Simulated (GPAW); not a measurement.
# Local fields in the dielectric function of NaH (Fm-3m), part 2 of 2

Wanted: the dielectric function of NaH (Fm-3m), with cost.

GPAW 26.7.0; LDA and many-body steps on it, plane waves.

So far. Step 3 (RPA response): The static value is 3.08. Step 4 (ALDA response): The static value is 3.36.

**5. RPA response, local-field cutoff (10×10×10 mesh, 36 bands, screening to 15 eV, broadening 0.2 eV)**

This step: linear response, RPA, on LDA, plane waves, PAW.

Input file run.py:

```python
import json
import numpy as np
from gpaw.mpi import world
from gpaw.response.df import DielectricFunction

df = DielectricFunction('full.gpw',
    ecut=15,
    nbands=36,
    eta=0.2,
    frequencies={'type': 'nonlinear', 'domega0': 0.05, 'omega2': 10.0},
    intraband=False,
    txt='df.txt')
res = {'optical': {}, 'eels': []}
for d in 'x':
    y0, y = df.get_dielectric_function(direction=d, xc='RPA', filename=None)
    res['optical'][d] = [y0.real, y0.imag, y.real, y.imag]
res['w'] = df.get_frequencies()
for q_c in [[0.5, 0, 0]]:
    res['eels'].append(df.get_eels_spectrum(q_c=q_c, xc='RPA', filename=None))

if world.rank == 0:
    with open('result.json', 'w') as f:
        json.dump(res, f, default=lambda x: x.tolist())
```

Run with:

```console
$ mpirun -n 4 gpaw python run.py
```

Numbers of over 12 decimals in the logs are rounded to 6 here.

Log:

```text
Using integrator: PointIntegrator
NonLinearFrequencyDescriptor(from 0.000 to 87.042 eV, 379 points)
Nonperiodic BCs:  [False False False]
Using integrator: PointIntegrator
NonLinearFrequencyDescriptor(from 0.000 to 87.042 eV, 379 points)
Nonperiodic BCs:  [False False False]

Calculating chi0 body with:
    Ground state adapter containing:
    Number of spins: 1
    Number of kpoints: 1000
    Number of irreducible kpoints: 47
    Number of completely occupied states: 4
    Number of partially occupied states: 4
    Occupied states memory: 0.48828125 M / cpu

    Linear response parametrization:
    q_c: [0.0, 0.0, 0.0]
    Number of frequency points: 379
    Planewave cutoff: 15.0
    Number of bands: 36
    Number of planewaves: 1
    Broadening (eta): 0.2
    comm.size: 4
    kncomm.size: 4
    blockcomm.size: 1

    Memory estimate of potentially large arrays:
        chi0_wGG: 0.00578308 M / cpu
Integrating chi0 body.

Symmetries of q_c:
    Direct symmetries (Uq -> q): 48
    Indirect symmetries (TUq -> q): 0
In total 48 allowed symmetries.

  [... matrices ...]
47 groups of equivalent kpoints. 95.3% reduction.

Integral kind: spectral function

Calculating chi0 optical extensions with:
    Ground state adapter containing:
    Number of spins: 1
    Number of kpoints: 1000
    Number of irreducible kpoints: 47
    Number of completely occupied states: 4
    Number of partially occupied states: 4
    Occupied states memory: 0.48828125 M / cpu

    Linear response parametrization:
    Number of frequency points: 379
    Planewave cutoff: 15.0
    Number of bands: 36
    Number of planewaves: 1
    Broadening (eta): 0.2
Integrating chi0 head and wings.

Symmetries of q_c:
    Direct symmetries (Uq -> q): 48
    Indirect symmetries (TUq -> q): 0
In total 48 allowed symmetries.

  [... matrices ...]
47 groups of equivalent kpoints. 95.3% reduction.

Integral kind: spectral function wings

Calculating chi0 body with:
    Ground state adapter containing:
    Number of spins: 1
    Number of kpoints: 1000
    Number of irreducible kpoints: 47
    Number of completely occupied states: 4
    Number of partially occupied states: 4
    Occupied states memory: 0.48828125 M / cpu

    Linear response parametrization:
    q_c: [0.5, 0.0, 0.0]
    Number of frequency points: 379
    Planewave cutoff: 15.0
    Number of bands: 36
    Number of planewaves: 2
    Broadening (eta): 0.2
    comm.size: 4
    kncomm.size: 4
    blockcomm.size: 1

    Memory estimate of potentially large arrays:
        chi0_wGG: 0.023132 M / cpu
Integrating chi0 body.

Symmetries of q_c:
    Direct symmetries (Uq -> q): 12
    Indirect symmetries (TUq -> q): 0
In total 12 allowed symmetries.

  [... matrices ...]
116 groups of equivalent kpoints. 88.4% reduction.

Integral kind: spectral function
```

Run time: 4.4 s. Hardware: 4 MPI ranks of Arm Neoverse V1, shared host; peak memory 0.75 GiB.

This step gave:

```yaml
eps_at_zero_frequency: 3.413
the_same_without_local_fields: 3.413
```

The static value is 3.41.

The ε₂ has structure finer than the step of the table below, so its rows give means over 2 eV, whole bins alone (the curve runs from 0 to 39.8 eV). Peaks (eV: height): xx, no local fields 5.2: 9.88; xx, local fields 5.2: 9.88.

RPA, broadening 0.2 eV. The ε₂ by photon energy; means over each step:

```
photon energy (eV)  xx, no local fields  xx, local fields
                 2               0.0959            0.0959
                 4                 2.47              2.47
                 6                 5.32              5.32
                 8                 1.35              1.35
                10                0.640             0.640
                12                0.374             0.374
                14                0.220             0.220
                16                0.117             0.117
                18               0.0718            0.0718
                20               0.0593            0.0593
                22               0.0766            0.0766
                24               0.0501            0.0501
                26               0.0922            0.0922
                28                0.119             0.119
                30               0.0887            0.0887
                32               0.0881            0.0881
                34               0.0892            0.0892
                36                0.108             0.108
                38                0.104             0.104
```

**6. RPA response, fewer bands (10×10×10 mesh, 9 bands, screening to 50 eV, broadening 0.2 eV)**

Changes to run.py since step 5:

```diff
@@ -6,4 +6,4 @@
 df = DielectricFunction('full.gpw',
-    ecut=15,
-    nbands=36,
+    ecut=50,
+    nbands=9,
     eta=0.2,
@@ -17,3 +17,3 @@
 res['w'] = df.get_frequencies()
-for q_c in [[0.5, 0, 0]]:
+for q_c in []:
     res['eels'].append(df.get_eels_spectrum(q_c=q_c, xc='RPA', filename=None))
```

Run with:

```console
$ mpirun -n 4 gpaw python run.py
```

Log:

```text
Using integrator: PointIntegrator
NonLinearFrequencyDescriptor(from 0.000 to 41.404 eV, 306 points)
Nonperiodic BCs:  [False False False]
Using integrator: PointIntegrator
NonLinearFrequencyDescriptor(from 0.000 to 41.404 eV, 306 points)
Nonperiodic BCs:  [False False False]

Calculating chi0 body with:
    Ground state adapter containing:
    Number of spins: 1
    Number of kpoints: 1000
    Number of irreducible kpoints: 47
    Number of completely occupied states: 4
    Number of partially occupied states: 4
    Occupied states memory: 0.48828125 M / cpu

[...]
Ground state adapter containing:
    Number of spins: 1
    Number of kpoints: 1000
    Number of irreducible kpoints: 47
    Number of completely occupied states: 4
    Number of partially occupied states: 4
    Occupied states memory: 0.48828125 M / cpu

    Linear response parametrization:
    Number of frequency points: 306
    Planewave cutoff: 50.0
    Number of bands: 9
    Number of planewaves: 15
    Broadening (eta): 0.2
Integrating chi0 head and wings.

Symmetries of q_c:
    Direct symmetries (Uq -> q): 48
    Indirect symmetries (TUq -> q): 0
In total 48 allowed symmetries.

  [... matrices ...]
47 groups of equivalent kpoints. 95.3% reduction.

Integral kind: spectral function wings
```

Wall time 3.3 s (4 MPI ranks); peak memory 0.48 GiB; 13 s of CPU time.

Numbers from this step:

```
ε at zero frequency           : 3.028
the same without local fields : 3.369
```

**7. RPA response, scissors (10×10×10 mesh, 36 bands, screening to 50 eV, broadening 0.2 eV)**

Changes to run.py since step 6:

```diff
@@ -7,3 +7,3 @@
     ecut=50,
-    nbands=9,
+    nbands=36,
     eta=0.2,
@@ -11,2 +11,3 @@
     intraband=False,
+    eshift=1.0,
     txt='df.txt')
```

Run with:

```console
$ mpirun -n 4 gpaw python run.py
```

Log:

```text
Using integrator: PointIntegrator
NonLinearFrequencyDescriptor(from 0.000 to 87.042 eV, 379 points)
Nonperiodic BCs:  [False False False]
Using integrator: PointIntegrator
NonLinearFrequencyDescriptor(from 0.000 to 87.042 eV, 379 points)
Nonperiodic BCs:  [False False False]

Calculating chi0 body with:
    Ground state adapter containing:
    Number of spins: 1
    Number of kpoints: 1000
    Number of irreducible kpoints: 47
    Number of completely occupied states: 4
    Number of partially occupied states: 4
    Occupied states memory: 0.48828125 M / cpu

[...]
Ground state adapter containing:
    Number of spins: 1
    Number of kpoints: 1000
    Number of irreducible kpoints: 47
    Number of completely occupied states: 4
    Number of partially occupied states: 4
    Occupied states memory: 0.48828125 M / cpu

    Linear response parametrization:
    Number of frequency points: 379
    Planewave cutoff: 50.0
    Number of bands: 36
    Number of planewaves: 15
    Broadening (eta): 0.2
Integrating chi0 head and wings.

Symmetries of q_c:
    Direct symmetries (Uq -> q): 48
    Indirect symmetries (TUq -> q): 0
In total 48 allowed symmetries.

  [... matrices ...]
47 groups of equivalent kpoints. 95.3% reduction.

Integral kind: spectral function wings
```

It took 3.8 s on 4 MPI ranks; peak memory 0.48 GiB; 15 s of CPU time.

Numbers from this step:

* ε at zero frequency: 2.805
* the same without local fields: 3.060

The static value is 2.80.

The ε₂ has structure finer than the step of the table below, so its rows give means over 2 eV, whole bins alone (the curve runs from 0 to 39.8 eV). Peaks (eV: height): xx, no local fields 6.2: 9.83; xx, local fields 6.2: 7.63.

RPA, broadening 0.2 eV. Table of ε₂ by photon energy; means over each step:

```
photon energy (eV)  xx, no local fields  xx, local fields
                 2               0.0489            0.0389
                 4                0.292             0.216
                 6                 6.08              4.76
                 8                 2.33              2.49
                10                0.896             0.970
                12                0.493             0.558
                14                0.271             0.331
                16                0.172             0.239
                18               0.0915             0.136
                20               0.0552            0.0768
                22               0.0747            0.0922
                24               0.0633             0.119
                26               0.0525            0.0957
                28                0.131             0.134
                30               0.0926            0.0915
                32               0.0894            0.0892
                34               0.0864            0.0795
                36                0.104            0.0896
                38               0.0992            0.0869
```

**8. RPA response, unknown integration mode (10×10×10 mesh, 36 bands, screening to 30 eV, broadening 0.2 eV)**

Changes to run.py since step 7:

```diff
@@ -6,3 +6,3 @@
 df = DielectricFunction('full.gpw',
-    ecut=50,
+    ecut=30,
     nbands=36,
@@ -11,3 +11,3 @@
     intraband=False,
-    eshift=1.0,
+    integrationmode='gaussian',
     txt='df.txt')
```

Run with:

```console
$ mpirun -n 4 gpaw python run.py
```

Log:

```text

--- the script ended with ---
ValueError: Integration mode "gaussian" not implemented.
```

Elapsed: 13 s, on 4 MPI ranks; peak memory 0.54 GiB.

The run stopped with an error after 13 s.

The program's words: ValueError: Integration mode "gaussian" not implemented.

The fault put into this input: unknown integration mode.

**9. The runs together**

Times are wall times on 4 MPI ranks of Arm Neoverse V1, shared host, good to a factor of about two.

```
                                                                                              run  ε(0)  without local fields   time
                                                                                     RPA response  3.08                  3.41  9.2 s
                                                                                    ALDA response  3.36                  3.41  4.7 s
RPA response, local-field cutoff (10×10×10 mesh, 36 bands, screening to 15 eV, broadening 0.2 eV)  3.41                  3.41  4.4 s
        RPA response, fewer bands (10×10×10 mesh, 9 bands, screening to 50 eV, broadening 0.2 eV)  3.03                  3.37  3.3 s
          RPA response, scissors (10×10×10 mesh, 36 bands, screening to 50 eV, broadening 0.2 eV)  2.80                  3.06  3.8 s
```

**10. What came out**

| Item | Value |
| --- | --- |
| RPA response | ε(0) 3.08 |
| ALDA response | ε(0) 3.36 |
| RPA response, local-field cutoff (10×10×10 mesh, 36 bands, screening to 15 eV, broadening 0.2 eV) | ε(0) 3.41 |
| RPA response, fewer bands (10×10×10 mesh, 9 bands, screening to 50 eV, broadening 0.2 eV) | ε(0) 3.03 |
| RPA response, scissors (10×10×10 mesh, 36 bands, screening to 50 eV, broadening 0.2 eV) | ε(0) 2.80 |

In words: In the optical limit the electronic ε(0) is 3.08, against 3.41 without local fields. ALDA response: ε(0) = 3.36. RPA response, local-field cutoff (10×10×10 mesh, 36 bands, screening to 15 eV, broadening 0.2 eV): ε(0) = 3.41. RPA response, fewer bands (10×10×10 mesh, 9 bands, screening to 50 eV, broadening 0.2 eV): ε(0) = 3.03. RPA response, scissors (10×10×10 mesh, 36 bands, screening to 50 eV, broadening 0.2 eV): ε(0) = 2.80. ε(0) converges slowly with a Γ-centred mesh, and this one is not shown settled. Unless a shift is named, the levels are those of the density functional, and only a kernel with a long-range part can bind an exciton.

[Paths, hosts, dates, memory and timing lines, banners, echoed tables and standing remarks are left out of the program output.]

[Logs are printed without paths, hosts, clocks, repeated set-up lines and the standing remarks that a program may print on its own settings, such as how far it seeks lower states.]

[Runs of the session that timed out or met a known fault of the program may be left out.]

[Hosts, paths, dates, database ids (printed as entryN), source tags and the programs' standing remarks are cut or masked in the printed files.]
